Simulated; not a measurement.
# MgS: band edges against volume

How do the gap and the masses of MgS follow its volume? The cell was relaxed beforehand at this level; its volume lies 0.1 % under that of the starting entry.

Calculated with an electronic-structure code; DFT r2SCAN, scalar-relativistic, plane waves, PAW; PAW set soft_1.

### Step 1. Starting point

Symmetry: F-43m, No. 216, cubic system. The conventional cell has a = 5.665 Å, b = 5.665 Å, c = 5.665 Å, α = 90.00°, β = 90.00°, γ = 90.00°. Mg has 4 S at 2.45 Å nearest. S has 4 Mg at 2.45 Å nearest. Farther neighbours and most contacts between anions are not listed.

### Step 2. Tighter thresholds

The runs that follow take small differences, which need a base closer to rest than an ordinary relaxation gives.

input.yaml reads:

```yaml
crystal:
  lattice:
    - [0.0, 2.8323164917, 2.8323164917]
    - [2.8323164917, 0.0, 2.8323164917]
    - [2.8323164917, 2.8323164917, 0.0]
  atoms:
    - { symbol: Mg, position: [0.0, 0.0, 0.0] }
    - { symbol: S, position: [0.25, 0.25, 0.25] }
kpoints:
  mp_grid: { grid: [6, 6, 6] }
hamiltonian:
  xc: r2scan
  pseudopotentials: { kind: paw, paw: { folder: soft_1 } }
scf:
  occupations: { method: fixed }
output:
  forces: true
  stress: true
  eigenvalues: true
relax:
  adjacent_minimum: "off"
  f_tol: 0.001
  max_steps: 60
  cell: { stress_tol: 0.01 }
```

On the command line:

```sh
$ dft run input.yaml --threads 4 --pin off --max-ram 9216MiB --backend cpu --events-out ev --progress --plain --runs-dir out
```

Numbers of over 12 decimals in the logs are rounded to 6 here.

Output:

```text
Engine: dft, aarch64-unknown-linux-gnu
Pseudopotentials: kind: paw
Pseudopotential: Mg, paw, valence charge 10, recommended cutoff 500 eV (meta_gga), soft_1/Mg.paw
Pseudopotential: S, paw, valence charge 6, recommended cutoff 500 eV (meta_gga), soft_1/S.paw
Functional definition: r2SCAN
  parameter k0 = 0.174
  parameter k1 = 0.065
  parameter a1 = 4.9479
[...]
--- Relaxed structure (2 steps of the walk, 2 accepted, 1 SCFs on fresh bases) ---
  F+E_penalty+E_count = -2835.50688753 eV   max|allowed force component| = 5.609e-17 eV/Å   (the final SCF, on the basis selected at the relaxed cell)
  cell:  # Å, volume = 45.4308 Å³
    - [0, 2.832089, 2.832089]
    - [2.832089, 0, 2.832089]
    - [2.832089, 2.832089, 0]
  atoms:
    - { symbol: Mg, position: [0, 0, 0] }
    - { symbol: S, position: [0.25, 0.25, 0.25] }
[key lines of the parts left out:]
SCF converged after 4 iterations
Free energy (F): -2835.506888 eV
Fermi energy:    2.808754 eV
P = ⅓ Tr σ = -0.0058 GPa (-0.058 kbar)
```

It took 1.9 s on 4 threads of Arm Neoverse V2, shared host; peak memory 0.41 GiB; 6.4 s of CPU time.

Little changed from the start: no atom moved by 0.005 Å and no cell edge by 0.1 %.

Numbers from this step:

```
free energy                         : -2835.5069 eV
pressure                            : -0.005755 GPa
energy per atom                     : -1417.7534 eV
volume per atom                     : 22.72 Å³/atom
VBM k                               : 0, 0, 0
CBM k                               : 0, 0, 0
gap on the ground-state mesh        : 4.140 eV
direct gap on the ground-state mesh : 4.140 eV
```

### Step 3. Cell, V/V0 = 1

A self-consistent run at this geometry gives its density, potential and energy.

The unstrained member of the series.

input.yaml, the sections that differ from step 2:

```yaml
crystal:
  lattice:
    - [0.0, 2.832088895, 2.832088895]
    - [2.832088895, 0.0, 2.832088895]
    - [2.832088895, 2.832088895, 0.0]
  atoms:
    - { symbol: Mg, position: [0.0, 0.0, 0.0] }
    - { symbol: S, position: [0.25, 0.25, 0.25] }
scf:
  occupations: { method: gaussian, width: 0.02 }
# kpoints, hamiltonian, output: as in step 2
# relax: removed
```

Output:

```text
[...]
Crystal: 2 atoms, lattice volume = 45.431 Å³
Basis set: ecut = 500 eV, 1139 PW (Γ), exchange–correlation on 120×120×120 points (64 copies of the dense FFT grid, shifted against one another)
Bands: 12, of which v1, the nominal top of the filled ones, is band 8 counted from 1 (7 counted from 0)
Symmetry: 24 space group operations
[...]
--- Band table (eV; the first three rows and the last of 16) ---
  k-point 0: bands = [... 4 lower, -8.9246, 2.8088, 2.8088, 2.8088, 6.9489, 11.3839, 11.3839, 11.3839]
  k-point 1: bands = [... 4 lower, -8.7685, 1.7690, 2.7191, 2.7191, 7.9308, 11.1528, 11.6398, 11.6398]
  k-point 2: bands = [... 4 lower, -8.4208, 0.2944, 2.5553, 2.5553, 8.6311, 11.3082, 11.3082, 11.6484]
  k-point 15: bands = [... 4 lower, -7.9903, 0.3156, 1.2420, 1.5484, 8.2347, 10.2922, 12.9002, 12.9530]
[key lines of the parts left out:]
SCF converged after 7 iterations
Free energy (F): -2835.506888 eV
Fermi energy:    4.878884 eV
P = ⅓ Tr σ = -0.0057 GPa (-0.057 kbar)
```

It took 0.74 s on 4 threads; peak memory 0.39 GiB; 2.4 s of CPU time.

The pressure is -0.01 GPa.

The run ends at a pressure of -0.01 GPa.

### Step 4. Band edges, V/V0 = 1

The curvature is taken from levels at small steps around each extremum, in 13 directions and at two step lengths.

input.yaml, the sections that differ from step 3:

```yaml
scf:
  occupations: { method: gaussian, width: 0.01 }
  n_extra_bands: 8
output:
  eigenvalues: true
  eigenstates:
    kpoints:
      - [0.0, 0.0, 0.0]
      - [0.0, 0.003605928, 0.003605928]
      - [0.003605928, 0.0, 0.003605928]
      - [0.003605928, 0.003605928, 0.0]
      - [0.002549776, 0.002549776, 0.005099552]
      - [-0.002549776, 0.002549776, 0.0]
      - [0.002549776, 0.005099552, 0.002549776]
      - [-0.002549776, 0.0, 0.002549776]
      [... 151 more points cut here ...]
checkpoint:
  read: start.run
  write: ck
  compress: false
  write_wavefunctions: false
  write_every: 100000
# crystal, kpoints, hamiltonian: as in step 3
```

Output:

```text
[...]
Crystal: 2 atoms, lattice volume = 45.431 Å³
Basis set: ecut = 500 eV, 1139 PW (Γ), exchange–correlation on 120×120×120 points (64 copies of the dense FFT grid, shifted against one another)
Bands: 16, of which v1, the nominal top of the filled ones, is band 8 counted from 1 (7 counted from 0)
Symmetry: 24 space group operations
[...]
k-points: 16 of 216 (time reversal used)
[...]
--- Band table (eV; the first three rows and the last of 16) ---
  k-point 0: bands = [... 4 lower, -8.9246, 2.8088, 2.8088, 2.8088, 6.9489, 11.3839, 11.3839, 11.3839, ... 4 higher]
  k-point 1: bands = [... 4 lower, -8.7685, 1.7690, 2.7191, 2.7191, 7.9308, 11.1528, 11.6398, 11.6398, ... 4 higher]
  k-point 2: bands = [... 4 lower, -8.4208, 0.2944, 2.5552, 2.5552, 8.6311, 11.3082, 11.3082, 11.6484, ... 4 higher]
  k-point 15: bands = [... 4 lower, -7.9904, 0.3156, 1.2420, 1.5483, 8.2347, 10.2922, 12.9002, 12.9530, ... 4 higher]
[key lines of the parts left out:]
SCF converged after 2 iterations
Free energy (F): -2835.506888 eV
Fermi energy:    4.878829 eV
```

Run time: 3 s. Hardware: 4 threads; peak memory 0.39 GiB.

Principal masses from central differences at 0.008 and 0.03 1/Å; none where several bands meet, where no mass tensor could be fitted or where the gap at the point is too small for a parabola. Band extrema:

| band | point | k1 | k2 | k3 | valleys in the zone | degeneracy | E - E_VBM (eV) | direct gap there (eV) | m1 (m_e) | m2 (m_e) | m3 (m_e) | DOS mass of one valley (m_e) | conductivity mass (m_e) | non-parabolicity (1/eV) |
| --- | --- | --- | --- | --- | --- | --- | --- | --- | --- | --- | --- | --- | --- | --- |
| conduction | Γ | 0 | 0 | 0 | 1 | 1 | 4.14 | 4.14 | 0.274 | 0.274 | 0.274 | 0.274 | 0.274 | - |
| conduction | X | 0 | -0.5 | -0.5 | 3 | 1 | 4.318 | 5.362 | 0.386 | 0.386 | 0.584 | 0.443 | 0.435 | - |
| valence | Γ | 0 | 0 | 0 | 1 | 3 | 0 | 4.14 | - | - | - | - | - | - |

The gap is 4.140 eV. Spin–orbit coupling, left out, would remix the top valence bands.

### Step 5. Cell, V/V0 = 0.98

The volume is imposed; shape and ions relax where symmetry leaves them free.

The cell differs from the one that the last finished run ended in (a 4.005 → 3.978 Å, b 4.005 → 3.978 Å, c 4.005 → 3.978 Å).

input.yaml, the sections that differ from step 4:

```yaml
crystal:
  lattice:
    - [0.0, 2.8130810143, 2.8130810143]
    - [2.8130810143, 0.0, 2.8130810143]
    - [2.8130810143, 2.8130810143, 0.0]
  atoms:
    - { symbol: Mg, position: [0.0, 0.0, 0.0] }
    - { symbol: S, position: [0.25, 0.25, 0.25] }
scf:
  occupations: { method: gaussian, width: 0.02 }
output:
  forces: true
  stress: true
  eigenvalues: true
# kpoints, hamiltonian: as in step 4
# checkpoint: removed
```

Output:

```text
[...]
Crystal: 2 atoms, lattice volume = 44.522 Å³
Basis set: ecut = 500 eV, 1139 PW (Γ), exchange–correlation on 120×120×120 points (64 copies of the dense FFT grid, shifted against one another)
Bands: 12, of which v1, the nominal top of the filled ones, is band 8 counted from 1 (7 counted from 0)
Symmetry: 24 space group operations
[...]
--- Band table (eV; the first three rows and the last of 16) ---
  k-point 0: bands = [... 4 lower, -8.8260, 2.9764, 2.9764, 2.9764, 7.2248, 11.6028, 11.6028, 11.6028]
  k-point 1: bands = [... 4 lower, -8.6635, 1.9179, 2.8850, 2.8850, 8.2114, 11.3858, 11.8622, 11.8622]
  k-point 2: bands = [... 4 lower, -8.3005, 0.4092, 2.7180, 2.7180, 8.8854, 11.5117, 11.5117, 11.9229]
  k-point 15: bands = [... 4 lower, -7.8494, 0.4329, 1.3705, 1.6832, 8.4089, 10.5136, 13.1597, 13.2376]
[key lines of the parts left out:]
SCF converged after 7 iterations
Free energy (F): -2835.503429 eV
Fermi energy:    5.100683 eV
P = ⅓ Tr σ = 1.2530 GPa (12.530 kbar)
```

It took 0.74 s on 4 threads; peak memory 0.39 GiB.

The pressure is 1.25 GPa.

The run ends at a pressure of 1.25 GPa.

### Step 6. Band edges, V/V0 = 0.98

input.yaml, the sections that differ from step 5:

```yaml
scf:
  occupations: { method: gaussian, width: 0.01 }
  n_extra_bands: 8
output:
  eigenvalues: true
  eigenstates:
    kpoints:
      - [0.0, 0.0, 0.0]
      - [0.0, 0.003581726, 0.003581726]
      - [0.003581726, 0.0, 0.003581726]
      - [0.003581726, 0.003581726, 0.0]
      - [0.002532663, 0.002532663, 0.005065325]
      - [-0.002532663, 0.002532663, 0.0]
      - [0.002532663, 0.005065325, 0.002532663]
      - [-0.002532663, 0.0, 0.002532663]
      [... 151 more points cut here ...]
checkpoint:
  read: start.run
  write: ck
  compress: false
  write_wavefunctions: false
  write_every: 100000
# crystal, kpoints, hamiltonian: as in step 5
```

Output:

```text
[...]
Crystal: 2 atoms, lattice volume = 44.522 Å³
Basis set: ecut = 500 eV, 1139 PW (Γ), exchange–correlation on 120×120×120 points (64 copies of the dense FFT grid, shifted against one another)
Bands: 16, of which v1, the nominal top of the filled ones, is band 8 counted from 1 (7 counted from 0)
Symmetry: 24 space group operations
[...]
k-points: 16 of 216 (time reversal used)
[...]
--- Band table (eV; the first three rows and the last of 16) ---
  k-point 0: bands = [... 4 lower, -8.8260, 2.9764, 2.9764, 2.9764, 7.2248, 11.6028, 11.6028, 11.6028, ... 4 higher]
  k-point 1: bands = [... 4 lower, -8.6636, 1.9179, 2.8849, 2.8849, 8.2114, 11.3858, 11.8622, 11.8622, ... 4 higher]
  k-point 2: bands = [... 4 lower, -8.3005, 0.4092, 2.7180, 2.7180, 8.8853, 11.5117, 11.5117, 11.9229, ... 4 higher]
  k-point 15: bands = [... 4 lower, -7.8494, 0.4329, 1.3705, 1.6832, 8.4089, 10.5135, 13.1597, 13.2375, ... 4 higher]
[key lines of the parts left out:]
SCF converged after 2 iterations
Free energy (F): -2835.503429 eV
Fermi energy:    5.100620 eV
```

It took 3 s on 4 threads; peak memory 0.39 GiB.

Principal masses from central differences at 0.008 and 0.03 1/Å; none where several bands meet, where no mass tensor could be fitted or where the gap at the point is too small for a parabola. Band extrema:

| band | point | k1 | k2 | k3 | valleys in the zone | degeneracy | E - E_VBM (eV) | direct gap there (eV) | m1 (m_e) | m2 (m_e) | m3 (m_e) | DOS mass of one valley (m_e) | conductivity mass (m_e) | non-parabolicity (1/eV) |
| --- | --- | --- | --- | --- | --- | --- | --- | --- | --- | --- | --- | --- | --- | --- |
| conduction | Γ | 0 | 0 | 0 | 1 | 1 | 4.248 | 4.248 | 0.275 | 0.275 | 0.275 | 0.275 | 0.275 | - |
| conduction | X | 0 | 0.5 | 0.5 | 3 | 1 | 4.304 | 5.372 | 0.383 | 0.383 | 0.578 | 0.439 | 0.432 | - |
| valence | Γ | 0 | 0 | 0 | 1 | 3 | 0 | 4.248 | - | - | - | - | - | - |

The gap is 4.248 eV, +108 meV against the first member of the series.

### Step 7. Cell, V/V0 = 1.02

The cell differs from the one that the last finished run ended in (a 3.978 → 4.032 Å, b 3.978 → 4.032 Å, c 3.978 → 4.032 Å).

input.yaml, the sections that differ from step 6:

```yaml
crystal:
  lattice:
    - [0.0, 2.8508449972, 2.8508449972]
    - [2.8508449972, 0.0, 2.8508449972]
    - [2.8508449972, 2.8508449972, 0.0]
  atoms:
    - { symbol: Mg, position: [0.0, 0.0, 0.0] }
    - { symbol: S, position: [0.25, 0.25, 0.25] }
scf:
  occupations: { method: gaussian, width: 0.02 }
output:
  forces: true
  stress: true
  eigenvalues: true
# kpoints, hamiltonian: as in step 6
# checkpoint: removed
```

Output:

```text
[...]
Crystal: 2 atoms, lattice volume = 46.339 Å³
Basis set: ecut = 500 eV, 1243 PW (Γ), exchange–correlation on 120×120×120 points (64 copies of the dense FFT grid, shifted against one another)
Bands: 12, of which v1, the nominal top of the filled ones, is band 8 counted from 1 (7 counted from 0)
Symmetry: 24 space group operations
[...]
--- Band table (eV; the first three rows and the last of 16) ---
  k-point 0: bands = [... 4 lower, -9.0196, 2.6481, 2.6481, 2.6481, 6.6838, 11.1724, 11.1724, 11.1724]
  k-point 1: bands = [... 4 lower, -8.8695, 1.6265, 2.5602, 2.5602, 7.6607, 10.9282, 11.4249, 11.4249]
  k-point 2: bands = [... 4 lower, -8.5364, 0.1847, 2.3994, 2.3994, 8.3852, 11.1115, 11.1115, 11.3840]
  k-point 15: bands = [... 4 lower, -8.1254, 0.2033, 1.1191, 1.4192, 8.0666, 10.0766, 12.6485, 12.6790]
[key lines of the parts left out:]
SCF converged after 7 iterations
Free energy (F): -2835.503570 eV
Fermi energy:    4.666007 eV
P = ⅓ Tr σ = -1.1442 GPa (-11.442 kbar)
```

It took 0.82 s on 4 threads; peak memory 0.39 GiB.

The pressure is -1.14 GPa.

The run ends at a pressure of -1.14 GPa.

### Step 8. Band edges, V/V0 = 1.02

input.yaml, the sections that differ from step 7:

```yaml
scf:
  occupations: { method: gaussian, width: 0.01 }
  n_extra_bands: 8
output:
  eigenvalues: true
  eigenstates:
    kpoints:
      - [0.0, 0.0, 0.0]
      - [0.0, 0.003629809, 0.003629809]
      - [0.003629809, 0.0, 0.003629809]
      - [0.003629809, 0.003629809, 0.0]
      - [0.002566662, 0.002566662, 0.005133325]
      - [-0.002566662, 0.002566662, 0.0]
      - [0.002566662, 0.005133325, 0.002566662]
      - [-0.002566662, 0.0, 0.002566662]
      [... 151 more points cut here ...]
checkpoint:
  read: start.run
  write: ck
  compress: false
  write_wavefunctions: false
  write_every: 100000
# crystal, kpoints, hamiltonian: as in step 7
```

Output:

```text
[...]
Crystal: 2 atoms, lattice volume = 46.339 Å³
Basis set: ecut = 500 eV, 1243 PW (Γ), exchange–correlation on 120×120×120 points (64 copies of the dense FFT grid, shifted against one another)
Bands: 16, of which v1, the nominal top of the filled ones, is band 8 counted from 1 (7 counted from 0)
Symmetry: 24 space group operations
[...]
k-points: 16 of 216 (time reversal used)
[...]
--- Band table (eV; the first three rows and the last of 16) ---
  k-point 0: bands = [... 4 lower, -9.0196, 2.6481, 2.6481, 2.6481, 6.6838, 11.1724, 11.1724, 11.1724, ... 4 higher]
  k-point 1: bands = [... 4 lower, -8.8695, 1.6265, 2.5602, 2.5602, 7.6607, 10.9282, 11.4249, 11.4249, ... 4 higher]
  k-point 2: bands = [... 4 lower, -8.5364, 0.1847, 2.3994, 2.3994, 8.3851, 11.1115, 11.1115, 11.3840, ... 4 higher]
  k-point 15: bands = [... 4 lower, -8.1254, 0.2033, 1.1191, 1.4192, 8.0666, 10.0766, 12.6485, 12.6790, ... 4 higher]
[key lines of the parts left out:]
SCF converged after 2 iterations
Free energy (F): -2835.503570 eV
Fermi energy:    4.665952 eV
```

The job ended after 3.7 s (4 threads; peak memory 0.4 GiB).

Principal masses from central differences at 0.008 and 0.03 1/Å; none where several bands meet, where no mass tensor could be fitted or where the gap at the point is too small for a parabola. Band extrema:

| band | point | k1 | k2 | k3 | valleys in the zone | degeneracy | E - E_VBM (eV) | direct gap there (eV) | m1 (m_e) | m2 (m_e) | m3 (m_e) | DOS mass of one valley (m_e) | conductivity mass (m_e) | non-parabolicity (1/eV) |
| --- | --- | --- | --- | --- | --- | --- | --- | --- | --- | --- | --- | --- | --- | --- |
| conduction | Γ | 0 | 0 | 0 | 1 | 1 | 4.036 | 4.036 | 0.272 | 0.272 | 0.272 | 0.272 | 0.272 | - |
| conduction | X | 0 | 0.5 | 0.5 | 3 | 1 | 4.33 | 5.352 | 0.389 | 0.389 | 0.591 | 0.447 | 0.439 | - |
| valence | Γ | 0 | 0 | 0 | 1 | 3 | 0 | 4.036 | - | - | - | - | - | - |

The gap is 4.036 eV, -104 meV against the first member of the series.

### Step 9. Cell, V/V0 = 0.96

The cell differs from the one that the last finished run ended in (a 4.032 → 3.951 Å, b 4.032 → 3.951 Å, c 4.032 → 3.951 Å).

input.yaml, the sections that differ from step 8:

```yaml
crystal:
  lattice:
    - [0.0, 2.7938127314, 2.7938127314]
    - [2.7938127314, 0.0, 2.7938127314]
    - [2.7938127314, 2.7938127314, 0.0]
  atoms:
    - { symbol: Mg, position: [0.0, 0.0, 0.0] }
    - { symbol: S, position: [0.25, 0.25, 0.25] }
scf:
  occupations: { method: gaussian, width: 0.02 }
output:
  forces: true
  stress: true
  eigenvalues: true
# kpoints, hamiltonian: as in step 8
# checkpoint: removed
```

Output:

```text
[...]
Crystal: 2 atoms, lattice volume = 43.614 Å³
Basis set: ecut = 500 eV, 1067 PW (Γ), exchange–correlation on 120×120×120 points (64 copies of the dense FFT grid, shifted against one another)
Bands: 12, of which v1, the nominal top of the filled ones, is band 8 counted from 1 (7 counted from 0)
Symmetry: 24 space group operations
[...]
--- Band table (eV; the first three rows and the last of 16) ---
  k-point 0: bands = [... 4 lower, -8.7236, 3.1516, 3.1516, 3.1516, 7.5124, 11.8298, 11.8298, 11.8298]
  k-point 1: bands = [... 4 lower, -8.5545, 2.0735, 3.0582, 3.0582, 8.5031, 11.6277, 12.0925, 12.0925]
  k-point 2: bands = [... 4 lower, -8.1752, 0.5292, 2.8881, 2.8881, 9.1483, 11.7223, 11.7223, 12.2080]
  k-point 15: bands = [... 4 lower, -7.7021, 0.5554, 1.5050, 1.8242, 8.5897, 10.7412, 13.4276, 13.5330]
[key lines of the parts left out:]
SCF converged after 7 iterations
Free energy (F): -2835.492437 eV
Fermi energy:    5.295235 eV
P = ⅓ Tr σ = 2.6450 GPa (26.450 kbar)
```

Elapsed: 0.74 s, on 4 threads; peak memory 0.39 GiB; 2.4 s of CPU time.

The pressure is 2.64 GPa.

The run ends at a pressure of 2.64 GPa.

(Part 1 of 3 ends here.)

[Launcher and loader lines and one remark on files are left out of these logs.]

[Logs are printed without paths, hosts, clocks, repeated set-up lines and the standing remarks that a program may print on its own settings, such as how far it seeks lower states.]

[Hosts, paths, dates, database ids (printed as entryN), source tags and the programs' standing remarks are cut or masked in the printed files.]
